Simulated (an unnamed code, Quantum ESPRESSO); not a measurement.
# CeH2 (Fm-3m): what goes wrong in a phonon run

Aim: a sound run on CeH2 (Fm-3m), then inputs with one fault each.

Calculated with Quantum ESPRESSO 7.5; DFT PBEsol, scalar-relativistic, plane waves, PseudoDojo norm-conserving, 4f in core pseudopotentials.

Most raw output is cut from this account.

**1. The structure**

It takes space group Fm-3m (No. 225, cubic). The conventional cell has a = 5.571 Å, b = 5.571 Å, c = 5.571 Å, α = 90.00°, β = 90.00°, γ = 90.00°. Nearest to Ce lie 8 H at 2.41 Å. H has 4 Ce at 2.41 Å nearest. Farther neighbours are not listed.

Structure file:

```cif
data_structure
_symmetry_space_group_name_H-M 'P 1'
_symmetry_Int_Tables_number 1
_cell_length_a 3.9392
_cell_length_b 3.9392
_cell_length_c 3.9392
_cell_angle_alpha 60.000
_cell_angle_beta 60.000
_cell_angle_gamma 60.000
_cell_volume 43.22
loop_
_atom_site_label
_atom_site_type_symbol
_atom_site_fract_x
_atom_site_fract_y
_atom_site_fract_z
_atom_site_occupancy
Ce1 Ce 0.00000 0.00000 0.00000 1
H2 H 0.75000 0.75000 0.75000 1
H3 H 0.25000 0.25000 0.25000 1
```

**2. Self-consistent run for the response**

Perturbation theory inherits every error of the wavefunctions, so the threshold is set near the limit of the arithmetic. Occupations are smeared.

scf.in reads:

```
&control
   calculation = 'scf'
   prefix = 'x'
   outdir = './tmp'
   pseudo_dir = './pseudo'
   tprnfor = .true.
   tstress = .true.
/
&system
   ibrav = 2
   celldm(1) = 10.52751165
   nat = 3
   ntyp = 2
   ecutwfc = 64.0
   input_dft = 'pbesol'
   occupations = 'smearing'
   smearing = 'mv'
   degauss = 0.02
/
&electrons
   conv_thr = 1.0d-12
   mixing_beta = 0.7
   electron_maxstep = 100
/
ATOMIC_SPECIES
 Ce    140.1160  Ce.upf
 H       1.0080  H.upf
ATOMIC_POSITIONS crystal
 Ce     0.000000000   0.000000000   0.000000000
 H      0.750000000   0.750000000   0.750000000
 H      0.250000000   0.250000000   0.250000000
K_POINTS automatic
 12 12 12 0 0 0
```

On the command line:

```console
$ OMP_NUM_THREADS=1 mpirun -n 4 pw.x -nk 4 -in scf.in > scf.out
```

Wall time 8.3 s (4 MPI ranks of Arm Neoverse V2, shared host).

Read from the output:

- volume per atom: 14.41 Å³
- pressure: -0.008 GPa
- gap on the k-mesh: 0 eV

The cell stands at -0.008 GPa, close enough for phonons.

**3. Linear response at Γ**

At q = 0 one unit cell holds all displacements; symmetry groups them into irreducible representations that are solved one by one. With smeared occupations no response to a homogeneous field can be asked.

ph.in reads:

```
phonons
&inputph
   prefix = 'x'
   outdir = './tmp'
   fildyn = 'g.dyn'
   tr2_ph = 1.0d-18
   alpha_mix(1) = 0.4
   nmix_ph = 8
/
0.000000000 0.000000000 0.000000000
```

On the command line:

```console
$ OMP_NUM_THREADS=1 mpirun -n 4 ph.x -nk 4 -in ph.in > ph.out
```

Run time: 2 min. Hardware: 4 MPI ranks.

Read from the output:

| Quantity | Value |
| --- | --- |
| largest acoustic frequency at the zone centre before the sum rule | -5.07 cm⁻¹ |
| highest optical zone-centre mode (no LO-TO term) | 1010 cm⁻¹ |
| lowest optical zone-centre mode | 833.2 cm⁻¹ |

Optical modes; normalised displacements of the dynamical-matrix file. The modes at Γ (shares of kinetic energy by element, %):

```tsv
mode	frequency (cm⁻¹)	symmetry	Ce %	H %
1	833.2	T1u	1	99
2	833.2	T1u	1	99
3	833.2	T1u	1	99
4	1010.3	T2g	0	100
5	1010.3	T2g	0	100
6	1010.3	T2g	0	100
```

Displacements in mode 2 (833.2 cm⁻¹), the largest set to 1:
```
Ce1  0.01  0.00 -0.01
H2  -0.71 -0.18  1.00
H3  -0.71 -0.18  1.00
```

Displacements in mode 4 (1010.3 cm⁻¹), the largest set to 1:
```
Ce1  0.00  0.00  0.00
H2   0.05 -0.27  1.00
H3  -0.05  0.27 -1.00
```

The acoustic modes at Γ come out as far as 5.1 cm⁻¹ from zero, where they should vanish, a small numerical error.

**4. Ground state: the stress asked of a hybrid functional under k-point pools**

A fault is put into the input on purpose.

Edit scf.in of step 2 so:

```diff
@@ -14,3 +14,3 @@
    ecutwfc = 64.0
-   input_dft = 'pbesol'
+   input_dft = 'pbe0'
    occupations = 'smearing'
@@ -20,5 +20,5 @@
 &electrons
-   conv_thr = 1.0d-12
+   conv_thr = 1.0d-10
    mixing_beta = 0.7
-   electron_maxstep = 100
+   electron_maxstep = 60
 /
@@ -32,2 +32,2 @@
 K_POINTS automatic
- 12 12 12 0 0 0
+ 2 2 2 0 0 0
```

On the command line:

```console
$ OMP_NUM_THREADS=1 mpirun -n 4 pw.x -nk 2 -in scf.in > scf.out
```

Wall time 0.55 s (4 MPI ranks).

The program refused the input: “Error in routine setup (1): stress for hybrid functionals not available with pools”.

The fault: the stress asked of a hybrid functional under k-point pools.

Without stress or pools pw.x would run, but ph.x has no response for exact exchange either; displaced cells are the way.

**5. Summary of results**

- The stress asked of a hybrid functional under k-point pools (pw.x): refused: Error in routine setup (1): stress for hybrid functionals not available with pools

**Reading.** An error message ends the chain for the stress asked of a hybrid functional under k-point pools.

[Host names and launcher messages were left out of these logs when they were recorded.]

[Logs are printed without paths, hosts, clocks, repeated set-up lines and the standing remarks that a program may print on its own settings, such as how far it seeks lower states.]

[Hosts, paths, dates, database ids (printed as entryN), source tags and the programs' standing remarks are cut or masked in the printed files.]
